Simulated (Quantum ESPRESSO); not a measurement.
# Aluminum: heat capacity C_V against temperature, fitted and tested on a withheld row

System: Aluminum, 1 Al in the cell, space group Fm-3m. Cell as run: a = 2.854, b = 2.854, c = 2.854 Å, angles 60.0, 60.0, 60.0°, 1 atoms. From the study “Aluminum (Fm-3m): phonons and their coupling to the electrons”.

Method: DFT PBE, scalar-relativistic, plane waves, PseudoDojo norm-conserving pseudopotentials (Quantum ESPRESSO 7.5). Settings shared by all rows: cutoff 40 Ry, 18×18×18 k-mesh, Marzari-Vanderbilt occupations, smearing width 0.02 Ry, 6×6×6 q-mesh, acoustic sum rule “crystal”, DOS mesh 19×19×19. These are harmonic frequencies at zero temperature: anharmonic shifts and linewidths and thermal expansion are left out.

Harmonic thermodynamic functions per atom, summed over the density of states scaled to three modes an atom; melting is ignored.

Computed values, one withheld:

```
temperature (K)  heat capacity C_V (J/mol-atom/K)
              0                              0.00
             50                              3.69
            100                             12.75
            200                             20.58
            300                             22.84
            400                                 ?
            500                             24.15
            600                             24.39
            700                             24.54
            800                             24.63
            900                             24.70
           1000                             24.74
```

Q: Choose a law, fit it, and give the withheld heat capacity C_V (temperature = 400 K).

**Law.** At high temperature the harmonic heat capacity approaches 3R as C_V = 3R (1 − Θ²/20T² + b/T⁴), a parabola in 1/T², with Θ the second-moment Debye temperature. Only rows above 0.85 × 3R are used. In symbols, C_V = c0 + c1 w + c2 w², w = 10⁴/T², with heat capacity C_V in J/mol-atom/K.

**Fit.** Least squares on 7 rows gives c0 = 24.9467, c1 = -20.3915 and c2 = 12.8694.

```csv
temperature (K),w,computed,fit,computed − fit
300,0.11111,22.84,22.840,0.000
500,0.04,24.15,24.152,-0.002
600,0.027778,24.39,24.390,0.000
700,0.020408,24.54,24.536,0.004
800,0.015625,24.63,24.631,-0.001
900,0.012346,24.70,24.697,0.003
1000,0.01,24.74,24.744,-0.004
```

The intercept, 24.95, stands against 3R = 24.94 J/(mol K). From the linear term, Θ = √(−20 × 10⁴ c1 / c0) = 404 K.

**Prediction.** At temperature = 400 K, w = 0.0625, so the law predicts 23.723 J/mol-atom/K. The computed value is 23.73 J/mol-atom/K, within one unit of its last digit of the prediction. The row lies between fitted rows, so this is an interpolation. The miss is of the size of the rounding of the printed values.

Wall times in the study that this comes from, which may hold more runs than are used here (PBE, Al, 1 atom, k-mesh 18×18×18, cutoff 40 Ry, q-mesh 6×6×6), on shared hosts:

| program | run | hardware | wall time |
| --- | --- | --- | --- |
| Quantum ESPRESSO's ph.x | phonons by linear response | 4 MPI ranks of Intel Xeon at 2.70GHz | 38 min |
| Quantum ESPRESSO's matdyn.x | phonon density of states, Eliashberg function | 1 thread of Intel Xeon at 2.70GHz | 22 s |

Each time is that of one step. Some steps read the files of earlier runs, which need not all be listed here.

[Host names and launcher messages were left out of these logs when they were recorded.]

[Logs are printed without paths, hosts, clocks, repeated set-up lines and the standing remarks that a program may print on its own settings, such as how far it seeks lower states.]

[Hosts, paths, dates, database ids (printed as entryN), source tags and the programs' standing remarks are cut or masked in the printed files.]
